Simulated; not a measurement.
# B_i (void) (+1) in a 72-atom cell of MgF2 (P4_2/mnm), part 2 of 2

One charge state (+1) of a interstitial in MgF2 (P4_2/mnm), run in a cell of 72 host atoms with 1 B put in.

Plane-wave PAW DFT, PBEsol; relaxation and single points of a defect supercell at fixed charge in a uniform background.

So far. Step 2 (Relaxing the atoms, PBEsol): Among the atoms that came to bonding distance: F6–B73 1.40 Å (from 1.84); F11–B73 1.43 Å (from 1.84).

## Step 3: Levels and charges at this geometry

Level of this step: plane-wave PAW DFT, PBEsol; single point of a charged defect supercell on the structure relaxed with PBEsol; PAW set soft_1.

The relaxed structure is kept and the sampling changed to a 2×2×2 shifted mesh. This run also reports how far each state near the gap is spread.

The sampling is now a 2×2×2 shifted mesh.

Contents of qp1.point/input.yaml:

```yaml
crystal:
  checkpoint: "../qp1.relax.run"
  host: checkpoint
total_charge: 1
basis:
  ecutwfc: 420
  xc_grid: 2
hamiltonian:
  xc: pbesol
  pseudopotentials: { kind: paw, paw: { folder: soft_1 }, xc_functional: pbe }
kpoints:
  mp_grid: { grid: [2, 2, 2], shift: [0.5, 0.5, 0.5] }
scf:
  occupations: { method: fermi_dirac, width: 0.01 }
  max_iter: 100
output:
  forces: true
  eigenvalues: true
  charged_corrections:
    epsilon: [2.03, 2.03, 2.06]
    static_epsilon: [5.73, 5.73, 4.84]
    defect_position: [0.0, 0.25, 0.25]
  eigenstates: { localisation: true }
  populations: true
  band_densities: [{ bands: [v1, v1] }, { bands: [c1, c1] }]
  write_density: true
  write_potential: true
  volumetric_format: npy
checkpoint:
  read: "../qp1.relax.run"
  write: "../qp1.point.run"
  compress: false
  write_wavefunctions: false
  write_every: 100000
```

Run with:

```
$ dft run input.yaml --threads 4 --pin off --max-ram 15073MiB --backend cpu --events-out ev --progress --plain --runs-dir out
```

Numbers of over 12 decimals in the logs are rounded to 6 here.

Output:

```text
[...]
crystal.checkpoint: the structure is that of <dir>, a `relax` run, at its step 18: its result, under pbesol at a charge of 1 e; 73 atoms read, 0 with a starting moment; crystal.structure_sha256 for this input is
[...]
Crystal: 73 atoms, lattice volume = 791.292 Å³
Basis set: ecut = 420 eV, 15483 PW (Γ), exchange–correlation on 128×128×128 points (8 copies of the dense FFT grid, shifted against one another)
Bands: 362, of which v1, the nominal top of the filled ones, is band 289 counted from 1 (288 counted from 0)
Symmetry: 1 space group operations
[...]
k-points: 4 of 8 (time reversal used)
[...]
Stability of the state it starts from, as read at its close in the unpolarized treatment: not read negative (Ritz values of 1 − χ₀K, real part plus size of imaginary part, from 1.0 to 1.4, by its mixing steps under no symmetry)
[...]
iter 1 solved again at ethr=6.35e-8 eV; its pass at ethr=3.10e-3 eV (dr2=3.67e-4 eV) is discarded
[...]
SCF iter   3: F=-84584.145220 eV  HF=-84584.145220 eV  |F-HF|=1.01e-7  |Δ(HF+E_count)|=   3.95e-7  Δρ=4.24e-6  dr2=3.92e-8  ethr=1.73e-11  ⟨swp⟩=12.0  Hψ=9550  notcnv=0
SCF 1 converged in 3 iterations: F = -84584.145220 eV  dr2 = 3.92e-8
[...]
SCF converged after 3 iterations
Free energy (F): -84584.145220 eV
[...]
Internal energy: -84584.145220 eV  (E = F + TS)
E sigma→0 (E₀):  -84584.145220 eV
Fermi energy:    7.110581 eV
[...]
--- Forces (eV/Å), atoms counted from 1 ---
  atom   1  Mg     0.00440847    -0.00000793    -0.00233546
  atom   2  Mg     0.00380335     0.00133787     0.00004313
  [... 3 atoms left out ...]
  atom   6  F     -0.00871299     0.00048558     0.00718044
  [... 1 atom left out ...]
  atom   8  Mg     0.00357505    -0.00106358    -0.00344058
  [... 2 atoms left out ...]
  atom  11  F     -0.00125154     0.00683878     0.00214408
  [... 14 atoms left out ...]
  atom  26  Mg     0.00869173    -0.00031990    -0.00792804
  [... 10 atoms left out ...]
  atom  37  Mg    -0.00148574    -0.00730264    -0.00437654
  [... 1 atom left out ...]
  atom  39  F     -0.00083085     0.00100623     0.00206666
  atom  40  F     -0.00178339     0.00348048     0.00132814
  [... 4 atoms left out ...]
  atom  45  F      0.00655530    -0.00226779    -0.00105051
  atom  46  F     -0.00282654     0.00212789     0.00048883
  [... 26 atoms left out ...]
  atom  73  B      0.00320411    -0.00094341     0.00234251
  max |Σ_I F_I| component: 4.38e-5 eV/Å
[...]
F Makov-Payne    = n/a  (the rows are of the electrons' constant alone; dft place-levels tells what screens the charge)
[...]
--- Band table (eV) ---
[...]
[... further k-points left out ...]
--- Löwdin populations: 73 sites ---
  site symbol       q [e]
     0     Mg      8.3549
     1     Mg      8.3455
  [... 3 atoms left out ...]
     5      F      7.3308
  [... 1 atom left out ...]
     7     Mg      8.3413
  [... 2 atoms left out ...]
    10      F      7.3524
  [... 14 atoms left out ...]
    25     Mg      8.4023
  [... 10 atoms left out ...]
    36     Mg      8.3508
  [... 1 atom left out ...]
    38      F      7.7660
    39      F      7.7364
  [... 4 atoms left out ...]
    44      F      7.7634
    45      F      7.7709
  [... 26 atoms left out ...]
    72      B      3.0040
  spilling = 0.004330 (of n_electrons = 578.000000)
--- Band densities, each state counted as filled ---
  window                                       electrons  max residual (eV)  cut levels
  bands: [v1, v1]                               2.000000             1.2e-9           0
  bands: [c1, c1]                               2.000000             1.2e-4           0
```

The job ended after 85 s (4 threads of Arm Neoverse V1, shared host; peak memory 4.9 GiB; 5.3 min of CPU time).

The column dr2 measures how far the density is from self-consistency, as an energy; F and HF (Harris–Foulkes) agree once it is small.

Under PBEsol at a 2×2×2 shifted mesh the largest force component on this structure is 0.01 eV/Å.

From eigenstates.tsv, first k-point; energies on the run's zero. The participation number counts the atoms that a state is spread over, of 73; bands count from 0.

```tsv
spin	band	energy (eV)	occupation	participation	largest share on	share
both	283	2.094	2.00	23.3	F21	0.13
both	284	2.129	2.00	25.0	F5	0.09
both	285	2.143	2.00	18.9	F48	0.13
both	286	2.203	2.00	20.1	F54	0.10
both	287	2.339	2.00	26.1	F54	0.10
both	288	5.460	2.00	3.0	B73	0.55
both	289	8.756	0.00	2.8	B73	0.58
both	290	9.946	0.00	63.2	B73	0.04
both	291	10.693	0.00	39.2	F11	0.08
both	292	11.000	0.00	57.2	Mg1	0.03
both	293	11.309	0.00	55.0	F41	0.04
```

Under PBEsol at the first k-point of a 2×2×2 shifted mesh, the highest filled state is spread over 3 of 73 atoms, and the lowest empty one, 3.30 eV above it, is spread over 3 of 73 atoms.

Löwdin populations of the atoms near the centre, and their excess over far atoms of the same element, which can also hold differences between inequivalent host sites (the log counts sites from 0):

```tsv
atom	distance from the centre (Å)	electrons	excess
B73	0.82	3.004	-
F11	1.44	7.352	-0.422
F40	1.80	7.736	-0.038
F6	2.03	7.331	-0.444
F45	2.42	7.763	-0.011
Mg37	2.49	8.351	0.009
Mg8	2.54	8.341	-0.001
Mg26	2.58	8.402	0.060
```

Smooth density of the highest filled band in the ab plane at fractional z = 0.250, through the centre, with atoms of F and B within 0.45 Å of it.

Ten steps, logarithmic in the rise over the least value, from '_' (0.00 Å⁻³) to '@' (0.72 Å⁻³), each cell a mean:
```
____________________________________________________
____________________________________________________
____________________________________________________
____________________________________________________
____________________________________________________
____________________________________________________
____________________________________________________
____________________________________________________
____________________________________________________
____________________________________________________
....________________________________________________
----::..________________________________________..::
++++==--..____________________________________..--==
####**==::____________________________________::==**
@@@@##++::____________________________________--++##
@@@@**--..____________________________________--**%%
@@##++::____________________________________..--**%%
##++--::____________________________________..--++**
==::::==....__________________________________..--==
..__::::==--..____________________________________..
______..--::..______________________________________
________....________________________________________
____________________________________________________
____________________________________________________
```
Columns run along a (9.3 Å), rows up along b (9.3 Å). Atoms in or near the plane, at fractional coordinates: F at (0.14, 0.19), B at (0.06, 0.31).

Smooth density of the lowest empty band in the ab plane at fractional z = 0.250, through the centre, with atoms of F and B within 0.45 Å of it.

Ten steps, logarithmic in the rise over the least value, from '_' (0.00 Å⁻³) to '@' (0.55 Å⁻³), each cell a mean:
```
____________________________________________________
____________________________________________________
____________________________________________________
____________________________________________________
____________________________________________________
____________________________________________________
____________________________________________________
____________________________________________________
____________________________________________________
____________________________________________________
........____________________________________________
::----::....________________________________________
--==++==--..________________________________________
--++****==::..______________________________________
::##%%%%**--..______________________________..::::::
**##@@@@**==..______________________________::--++**
@@@@%%##++--..____________________________..--==**%%
@@@@++::::________________________________::--==**%%
##**==--....______________________________..::--++**
==::==##==..__________________________________..::--
____==++==__________________________________________
____::::..__________________________________________
____________________________________________________
____________________________________________________
```
Columns run along a (9.3 Å), rows up along b (9.3 Å). Atoms in or near the plane, at fractional coordinates: F at (0.14, 0.19), B at (0.06, 0.31).

Valence density in the ab plane at fractional z = 0.250, through the centre, with atoms of F and B within 0.45 Å of it. It is the smooth field of the valence electrons, not physical close to the nuclei.

Ten steps, logarithmic in the rise over the least value, from '_' (0.0 e/Å³) to '@' (5.7 e/Å³), each cell a mean:
```
========::..____....::::----------::..______....::--
--++**++--......::::::..::--==++++--......::::::..::
--++**++==::..--====--::..::==**++==::..--====--::..
::--====--..::--++++==::..::--====--::::--++++==::..
__..::::..::----==++--::__....::::::::::--====--..__
____....::--====----::..______....::::==------::..__
__..::------==--::......______::----------::......__
..::--++++==::::..::--::..__..--==++==--::..::--::..
..::==++++==::..::==++==--....--++++==::..::==++==--
::::--====::....--==**++--::..::--==--::..::==++++==
::....::::..__..::==++==--::....::::..____::--++==--
::......________..::--------::......______..::----::
::::....________......::::------::..__..........::::
------::....__..::--::::::--====--::..::----::..::--
++++==--::....--==++==::::--++++==::::--====--::::==
++++====--::::==++**++--::::====--::::--====--::--==
++======--::::--++++==::....::::::..::------::..::==
==++******==::::----::..______....::--++==::....::--
--++##@@%%**--::::::....______..------==--......::::
::==##@@@@**--......::::......--==++==--....::----::
::--**####++::....--====--::::--++++==::..::==++++--
::::------::..__::==++++==::::::====--::..::==++++==
::........______..--++++==--....::::....__::--====--
--::::....______..::--==----::::....______..::::--==
```
Columns run along a (9.3 Å), rows up along b (9.3 Å). Atoms in or near the plane, at fractional coordinates: F at (0.14, 0.19), B at (0.06, 0.31).

From the caveats of place-levels on the PBEsol run of this state at a 2×2×2 shifted mesh, each cut to its opening words:

- charge +1: it parts from the run at its places by a charge that spreads by about 1.8 Å along one vector (1.6 Å or more is wide), by the spins about the atoms, where the [...]
- charge +1: its displacements don't fall off away from the defect: farther atoms stand 0.073 Å off the host's places

## Step 4: Outcome

| Quantity | Value |
| --- | --- |
| charge | +1 |
| total moment | none, the run has no spin polarisation |
| energy gained in the first finished relaxation of this state as set up | 3.89 eV, from the start as set up |
| largest displacement from the places given at the start | 0.83 Å |
| neighbours of B73 | F 1.40, F 1.43, Mg 2.23, F 2.54, Mg 2.63, F 2.64 Å |
| highest filled state at the first k-point | spread over 3 of 73 atoms |
| lowest empty state at the first k-point | 3.30 eV above it, spread over 3 of 73 atoms |

In words: At charge +1 the cell relaxes by 3.89 eV from its start (a figure that depends in part on that start) in its first finished relaxation; after the last one (PBEsol) atoms stand up to 0.83 Å from the places given at the start; at the first k-point the highest filled state is spread over 3 of 73 atoms and the lowest empty one lies 3.30 eV above it. place-levels (PBEsol) holds charge +1 at 0 μB, and puts (+2/+1) at 3.43 eV and (+1/0) at 5.56 eV above the valence top, with a gap of 6.89 eV. The energy fell by 3.891 eV from the randomly displaced start; against the sites as typed, B73 ends farthest off, by 0.83 Å. B73 ends 0.82 Å from where it was put, so the defect's name tells the start alone. Against a neutral run at the same places, place-levels reads the difference in charge as wide (1.75 Å where it is widest against the cell, wide from 1.61 Å); the carrier so read can be that of either run. Limits: PBEsol makes the gap too small and tends to spread out bound carriers.

[Logs are printed without paths, hosts, clocks, repeated set-up lines and the standing remarks that a program may print on its own settings, such as how far it seeks lower states.]

[Hosts, paths, dates, database ids (printed as entryN), source tags and the programs' standing remarks are cut or masked in the printed files.]

[A defect's name tells the site on which it was built; relaxed atoms can leave that site.]

[For some hosts the program warned that the k-mesh of the response run may be too coarse for force constants and the static dielectric constant; such warnings are not shown here.]
